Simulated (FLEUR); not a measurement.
# Collinear magnetic orders of CrSe2 with FLEUR

Wanted: the moments of CrSe2 and the energy of each order that was tried.

Method: PBEsol with U = 4.4 eV, J = 0.9 eV on Cr d; all-electron FLAPW, Dirac cores, scalar-relativistic bands, in FLEUR MaX-R8.1.

Most raw output is cut from this account.

**1. The starting structure**

The structure is trigonal, space group P-3m1 (No. 164). Conventional cell: a = 3.528 Å, b = 3.528 Å, c = 5.773 Å, α = 90.00°, β = 90.00°, γ = 120.00°. Cr has 6 Se at 2.49 Å nearest. Se has 3 Cr at 2.49 Å nearest. Farther neighbours and most contacts between anions are not listed.

As a file:

```cif
data_structure
_symmetry_space_group_name_H-M 'P-3m1'
_symmetry_Int_Tables_number 164
_cell_length_a 3.5281
_cell_length_b 3.5281
_cell_length_c 5.7730
_cell_angle_alpha 90.000
_cell_angle_beta 90.000
_cell_angle_gamma 120.000
_cell_volume 62.23
loop_
_atom_site_label
_atom_site_type_symbol
_atom_site_symmetry_multiplicity
_atom_site_Wyckoff_symbol
_atom_site_fract_x
_atom_site_fract_y
_atom_site_fract_z
_atom_site_occupancy
Cr1 Cr 1 a 0.00000 0.00000 0.00000 1
Se1 Se 2 d 0.66667 0.33333 0.75285 1
```

The cell comes from a database of computed structures and need not be the stable phase.

**2. Run 1 (ferro +)**

The parallel start is the test of whether parallel moments hold. The U counters the self-interaction that shrinks the moments of a localised shell.

inpgen writes inp.xml from crystal.txt; cutoffs, mixing, functional, smearing and local orbitals are then set in the file. The k list default-1 (kpts.xml, not shown) is a Γ-centred 8×8×4 mesh; where the ranks do not divide the number of points, some are split in two of half the weight.

inp.xml reads:

```
<?xml version="1.0" encoding="UTF-8" standalone="no"?>
<fleurInput fleurInputVersion="0.39">
   <comment>
      CrSe2
   </comment>
   <calculationSetup>
      <cutoffs Kmax="3.6" Gmax="10.8" GmaxXC="10.8" numbands="0"/>
      <scfLoop itmax="130" minDistance="0.0001" maxIterBroyd="15" imix="Anderson" alpha="0.05" precondParam="0.0" spinf="2.0" sdNocoIR="T"/>
      <coreElectrons ctail="T" frcor="F" kcrel="0" coretail_lmax="0"/>
      <xcFunctional name="PBEs" relativisticCorrections="F"/>
      <magnetism jspins="2"/>
      <soc l_soc="F" theta="0.0" phi="0.0" spav="F"/>
      <expertModes spex="0" secvar="F"/>
      <geometryOptimization l_f="F" forcealpha="1.0" forcemix="BFGS" epsdisp="0.00001" epsforce="0.00001"/>
      <ldaU l_linMix="F" mixParam="0.05" spinf="1.0"/>
   </calculationSetup>
   <cell>
      <bzIntegration valenceElectrons="46.0" mode="hist" fermiSmearingEnergy="0.00110248">
         <kPointListSelection listName="default-1"/>
         <xi:include xmlns:xi="http://www.w3.org/2001/XInclude" href="kpts.xml"> </xi:include>
      </bzIntegration>
      <xi:include xmlns:xi="http://www.w3.org/2001/XInclude" href="sym.xml"> </xi:include>
      <bulkLattice scale="1.0">
         <bravaisMatrix>
            <row-1>    6.6670781183330181     0.0000000000188973     0.0000000000000000</row-1>
            <row-2>   -3.3335390591665091     5.7738590194852479     0.0000000000000000</row-2>
            <row-3>    0.0000000000000000     0.0000000000000000    10.9094396806507401</row-3>
         </bravaisMatrix>
      </bulkLattice>
   </cell>
   <atomSpecies>
      <species name="Chromium (3.000" element="Cr" atomicNumber="24">
         <mtSphere radius="2.29" gridPoints="757" logIncrement="0.016"/>
         <atomicCutoffs lmax="8" lnonsphr="6"/>
         <electronConfig flipSpins="F">
            <coreConfig>(1s1/2) (2s1/2) (2p1/2) (2p3/2)</coreConfig>
            <valenceConfig>(3s1/2) (3p1/2) (3p3/2) (4s1/2) (3d3/2) (3d5/2)</valenceConfig>
            <stateOccupation state="(4s1/2)" spinUp="0.5" spinDown="0.5"/>
            <stateOccupation state="(3d3/2)" spinUp="1.0" spinDown="1.0"/>
            <stateOccupation state="(3d5/2)" spinUp="3.0" spinDown="0.0"/>
         </electronConfig>
         <energyParameters s="4" p="4" d="3" f="4"/>
         <ldaU l="2" U="4.4" J="0.9" l_amf="F"/>
         <lo type="SCLO" l="0" n="3" eDeriv="0"/>
         <lo type="SCLO" l="1" n="3" eDeriv="0"/>
      </species>
      <species name="Selenium (Se)" element="Se" atomicNumber="34">
         <mtSphere radius="2.29" gridPoints="757" logIncrement="0.016"/>
         <atomicCutoffs lmax="8" lnonsphr="6"/>
         <electronConfig flipSpins="F">
            <coreConfig>(1s1/2) (2s1/2) (2p1/2) (2p3/2) (3s1/2) (3p1/2) (3p3/2)</coreConfig>
            <valenceConfig>(4s1/2) (3d3/2) (3d5/2) (4p1/2) (4p3/2)</valenceConfig>
            <stateOccupation state="(4p1/2)" spinUp="0.666667" spinDown="0.666667"/>
            <stateOccupation state="(4p3/2)" spinUp="1.333333" spinDown="1.333333"/>
         </electronConfig>
         <energyParameters s="4" p="4" d="3" f="4"/>
      </species>
   </atomSpecies>
   <atomGroups>
      <atomGroup species="Chromium (3.000">
         <relPos label="                   1">.0000000000 .0000000000 .0000000000</relPos>
         <force calculate="T" relaxXYZ="TTT"/>
      </atomGroup>
      <atomGroup species="Selenium (Se)">
         <relPos label="                   2">-1.000/3.000 1.000/3.000 -.2471489900</relPos>
         <relPos label="                   3">1.000/3.000 -1.000/3.000 .2471489900</relPos>
         <force calculate="T" relaxXYZ="TTT"/>
      </atomGroup>
   </atomGroups>
   <output dos="F" band="F" slice="F">
      <bandDOS minEnergy="-.5*Htr" maxEnergy="0.5*Htr" sigma="0.015" storeEVData="T"/>
      <plotting iplot="0" polar="F">
         <plot TwoD="T" vec1="  1.0  0.0  0.0" vec2="  0.0  1.0  0.0" vec3="  0.0  0.0  1.0" zero="  0.0  0.0  0.0" file="plot"/>
      </plotting>
      <moessbauerParams electricFieldGradient="F" isomerShift="F" coreHyperfine="F" valenceHyperfine="F"/>
   </output>
</fleurInput>
```

crystal.txt reads:

```
CrSe2
&input film=F cartesian=F /
3.52806580358  0.00000000001  0.00000000000
-1.76403290179  3.05539461212  0.00000000000
0.00000000000  0.00000000000  5.77302686280
1.8897261246
1.0 1.0 1.0

3
24 0.00000000000  0.00000000000  0.00000000000 : 3.000
34 0.66666666667  0.33333333333  0.75285101000
34 0.33333333333  0.66666666667  0.24714899000

&kpt div1=8 div2=8 div3=4 gamma=T /
```

Started as:

```bash
$ OMP_NUM_THREADS=1 inpgen -f crystal.txt > inpgen.log  # inp.xml is then edited as shown
$ OMP_NUM_THREADS=1 mpirun -n 4 fleur_MPI > fleur.log
```

Elapsed: 35 s, on 4 MPI ranks of Intel Xeon Platinum 8375C at 2.90GHz (Ice Lake), shared host; peak memory 0.27 GiB; 2.3 min of CPU time.

Spin moment in the muffin-tin sphere by atom:

| atom | spin moment in the muffin-tin sphere (μB) |
| --- | --- |
| Cr1 | 2.91 |
| Se2 | -0.19 |
| Se3 | -0.19 |

Numbers from this step:

* free energy: -160735.9464 eV
* program's band gap on this mesh (in a metal only a level spacing): 0.04999 eV
* magnetization: 2.627 μB
* final state: ferromagnetic, with opposed induced moments

After 26 cycles the largest moment stands at 2.91 μB.

**3. Start 2: antiferro q=(0,1/2,1/2) +-**

An opposed order shows whether neighbours prefer unlike signs.

The cell is doubled to 6 atoms to hold this order. Its mesh is not equivalent to the first one. The k list default-1 (kpts.xml, not shown) is a Γ-centred 8×4×4 mesh.

Edit inp.xml of step 2 so:

```diff
@@ -17,3 +17,3 @@
    <cell>
-      <bzIntegration valenceElectrons="46.0" mode="hist" fermiSmearingEnergy="0.00110248">
+      <bzIntegration valenceElectrons="92.0" mode="hist" fermiSmearingEnergy="0.00110248">
          <kPointListSelection listName="default-1"/>
@@ -24,5 +24,5 @@
          <bravaisMatrix>
-            <row-1>    6.6670781183330181     0.0000000000188973     0.0000000000000000</row-1>
-            <row-2>   -3.3335390591665091     5.7738590194852479     0.0000000000000000</row-2>
-            <row-3>    0.0000000000000000     0.0000000000000000    10.9094396806507401</row-3>
+            <row-1>    6.6670781183708128     0.0000000000000000     0.0000000000000000</row-1>
+            <row-2>   -6.6670781183708128    11.5477180388949066     0.0000000000000000</row-2>
+            <row-3>   -3.3335390591854064     5.7738590194474533    10.9094396806507401</row-3>
          </bravaisMatrix>
@@ -40,2 +40,17 @@
             <stateOccupation state="(3d5/2)" spinUp="3.0" spinDown="0.0"/>
+         </electronConfig>
+         <energyParameters s="4" p="4" d="3" f="4"/>
+         <ldaU l="2" U="4.4" J="0.9" l_amf="F"/>
+         <lo type="SCLO" l="0" n="3" eDeriv="0"/>
+         <lo type="SCLO" l="1" n="3" eDeriv="0"/>
+      </species>
+      <species name="Chromium (-3.000" element="Cr" atomicNumber="24">
+         <mtSphere radius="2.29" gridPoints="757" logIncrement="0.016"/>
+         <atomicCutoffs lmax="8" lnonsphr="6"/>
+         <electronConfig flipSpins="F">
+            <coreConfig>(1s1/2) (2s1/2) (2p1/2) (2p3/2)</coreConfig>
+            <valenceConfig>(3s1/2) (3p1/2) (3p3/2) (4s1/2) (3d3/2) (3d5/2)</valenceConfig>
+            <stateOccupation state="(4s1/2)" spinUp="0.5" spinDown="0.5"/>
+            <stateOccupation state="(3d3/2)" spinUp="1.0" spinDown="1.0"/>
+            <stateOccupation state="(3d5/2)" spinUp="0.0" spinDown="3.0"/>
          </electronConfig>
@@ -63,5 +78,14 @@
       </atomGroup>
+      <atomGroup species="Chromium (-3.000">
+         <relPos label="                   2">.0000000000 1.000/2.000 .0000000000</relPos>
+         <force calculate="T" relaxXYZ="TTT"/>
+      </atomGroup>
       <atomGroup species="Selenium (Se)">
-         <relPos label="                   2">-1.000/3.000 1.000/3.000 -.2471489900</relPos>
-         <relPos label="                   3">1.000/3.000 -1.000/3.000 .2471489900</relPos>
+         <relPos label="                   3">-1.000/3.000 -.2097588400 -.2471489900</relPos>
+         <relPos label="                   5">1.000/3.000 .2097588400 .2471489900</relPos>
+         <force calculate="T" relaxXYZ="TTT"/>
+      </atomGroup>
+      <atomGroup species="Selenium (Se)">
+         <relPos label="                   4">-1.000/3.000 .2902411600 -.2471489900</relPos>
+         <relPos label="                   6">1.000/3.000 -.2902411600 .2471489900</relPos>
          <force calculate="T" relaxXYZ="TTT"/>
```

crystal.txt reads:

```
CrSe2
&input film=F cartesian=F /
3.52806580360  0.00000000000  0.00000000000
-3.52806580360  6.11078922420  0.00000000000
-1.76403290180  3.05539461210  5.77302686280
1.8897261246
1.0 1.0 1.0

6
24 0.00000000000  0.00000000000  0.00000000000 : 3.000
24 0.00000000000  0.50000000000  0.00000000000 : -3.000
34 0.66666666500  0.79024116000  0.75285101000
34 0.66666666500  0.29024116000  0.75285101000
34 0.33333333500  0.20975884000  0.24714899000
34 0.33333333500  0.70975884000  0.24714899000

&kpt div1=8 div2=4 div3=4 gamma=T /
```

Elapsed: 4.1 min, on 4 MPI ranks; peak memory 0.65 GiB.

Spin moment in the muffin-tin sphere by atom:

| atom | spin moment in the muffin-tin sphere (μB) |
| --- | --- |
| Cr1 | 2.82 |
| Cr2 | -2.82 |
| Se3 | 0.00 |
| Se4 | 0.00 |
| Se5 | 0.00 |
| Se6 | 0.00 |

Numbers from this step:

```yaml
free_energy: -321471.7558 eV
program_s_band_gap_on_this_mesh_in_a_metal_only_a_level_spacing: 4.21e-8 eV
magnetization: 0 μB
final_state: antiferromagnetic
```

It lies 68.5 meV a seeded atom over the first start, and its largest moment is 2.82 μB against 2.91 μB.

**4. Start 3: antiferro q=(0,0,1/2) +-**

This order needs a doubled cell of 6 atoms. The mesh is halved along the doubled vector, so that both cells sample the same points. The k list default-1 (kpts.xml, not shown) is a Γ-centred 8×8×2 mesh.

Edit inp.xml of step 3 so:

```diff
@@ -24,5 +24,5 @@
          <bravaisMatrix>
-            <row-1>    6.6670781183708128     0.0000000000000000     0.0000000000000000</row-1>
-            <row-2>   -6.6670781183708128    11.5477180388949066     0.0000000000000000</row-2>
-            <row-3>   -3.3335390591854064     5.7738590194474533    10.9094396806507401</row-3>
+            <row-1>    6.6670781183330181     0.0000000000188973     0.0000000000000000</row-1>
+            <row-2>   -3.3335390591665091     5.7738590194852479     0.0000000000000000</row-2>
+            <row-3>    0.0000000000000000     0.0000000000000000    21.8188793613014802</row-3>
          </bravaisMatrix>
@@ -79,3 +79,3 @@
       <atomGroup species="Chromium (-3.000">
-         <relPos label="                   2">.0000000000 1.000/2.000 .0000000000</relPos>
+         <relPos label="                   2">.0000000000 .0000000000 1.000/2.000</relPos>
          <force calculate="T" relaxXYZ="TTT"/>
@@ -83,4 +83,4 @@
       <atomGroup species="Selenium (Se)">
-         <relPos label="                   3">-1.000/3.000 -.2097588400 -.2471489900</relPos>
-         <relPos label="                   5">1.000/3.000 .2097588400 .2471489900</relPos>
+         <relPos label="                   3">-1.000/3.000 1.000/3.000 .3764255050</relPos>
+         <relPos label="                   6">1.000/3.000 -1.000/3.000 -.3764255050</relPos>
          <force calculate="T" relaxXYZ="TTT"/>
@@ -88,4 +88,4 @@
       <atomGroup species="Selenium (Se)">
-         <relPos label="                   4">-1.000/3.000 .2902411600 -.2471489900</relPos>
-         <relPos label="                   6">1.000/3.000 -.2902411600 .2471489900</relPos>
+         <relPos label="                   4">-1.000/3.000 1.000/3.000 -.1235744950</relPos>
+         <relPos label="                   5">1.000/3.000 -1.000/3.000 .1235744950</relPos>
          <force calculate="T" relaxXYZ="TTT"/>
```

crystal.txt reads:

```
CrSe2
&input film=F cartesian=F /
3.52806580358  0.00000000001  0.00000000000
-1.76403290179  3.05539461212  0.00000000000
0.00000000000  0.00000000000  11.54605372560
1.8897261246
1.0 1.0 1.0

6
24 0.00000000000  0.00000000000  0.00000000000 : 3.000
24 0.00000000000  0.00000000000  0.50000000000 : -3.000
34 0.66666666667  0.33333333333  0.37642550500
34 0.66666666667  0.33333333333  0.87642550500
34 0.33333333333  0.66666666667  0.12357449500
34 0.33333333333  0.66666666667  0.62357449500

&kpt div1=8 div2=8 div3=2 gamma=T /
```

The job ended after 61 s (4 MPI ranks; peak memory 0.37 GiB).

Spin moment in the muffin-tin sphere by atom:

| atom | spin moment in the muffin-tin sphere (μB) |
| --- | --- |
| Cr1 | 2.94 |
| Cr2 | -2.94 |
| Se3 | 0.18 |
| Se4 | -0.18 |
| Se5 | -0.18 |
| Se6 | 0.18 |

This step gave:

* free energy: -321471.8743 eV
* program's band gap on this mesh (in a metal only a level spacing): 2.61e-6 eV
* magnetization: 0 μB
* final state: antiferromagnetic

It lies 9.26 meV a seeded atom over the first start, and its largest moment is 2.94 μB against 2.91 μB.

**5. Ranking**

Free energies are divided by the number of seeded atoms, so that cells of unlike size compare. Wavevectors q in the names are fractions of the primitive cell's reciprocal vectors.

Orders:

| start | final state | typed order kept | energy over the lowest (meV a seeded atom) | largest sphere moment (μB) | net moment (μB a primitive cell) | mesh matched | CPU time (s) |
| --- | --- | --- | --- | --- | --- | --- | --- |
| ferro + | ferromagnetic, with opposed induced moments | yes | 0 | 2.91 | 2.627 | yes | 140.8 |
| antiferro q=(0,1/2,1/2) +- | antiferromagnetic | yes | 68.5 | 2.82 | 0 | no | 977 |
| antiferro q=(0,0,1/2) +- | antiferromagnetic | yes | 9.262 | 2.935 | 0 | yes | 242 |

**6. Outcome**

```
lowest state found       : ferromagnetic (typed ferro +)
largest site spin moment : 2.91 μB
next finished state      : antiferromagnetic, 9.26 meV a seeded atom higher
```

The lowest state found is ferromagnetic, reached from the start ferro +, with moments up to 2.91 μB. The next finished state costs 9.3 meV a seeded atom. The k meshes of the cells are not all equivalent, which blurs small differences. Only 3 starts were tried; other patterns of signs, canted and longer-period orders were not.

[Logs and program files are shortened in this print: banners, set-up blocks, solver, clock and traceback lines can be left out without a mark of their own.]

[Logs are printed without paths, hosts, clocks, repeated set-up lines and the standing remarks that a program may print on its own settings, such as how far it seeks lower states.]

[Hosts, paths, dates, database ids (printed as entryN), source tags and the programs' standing remarks are cut or masked in the printed files.]

[Where a cell is said to come from a database of computed structures, the database is the Materials Project.]
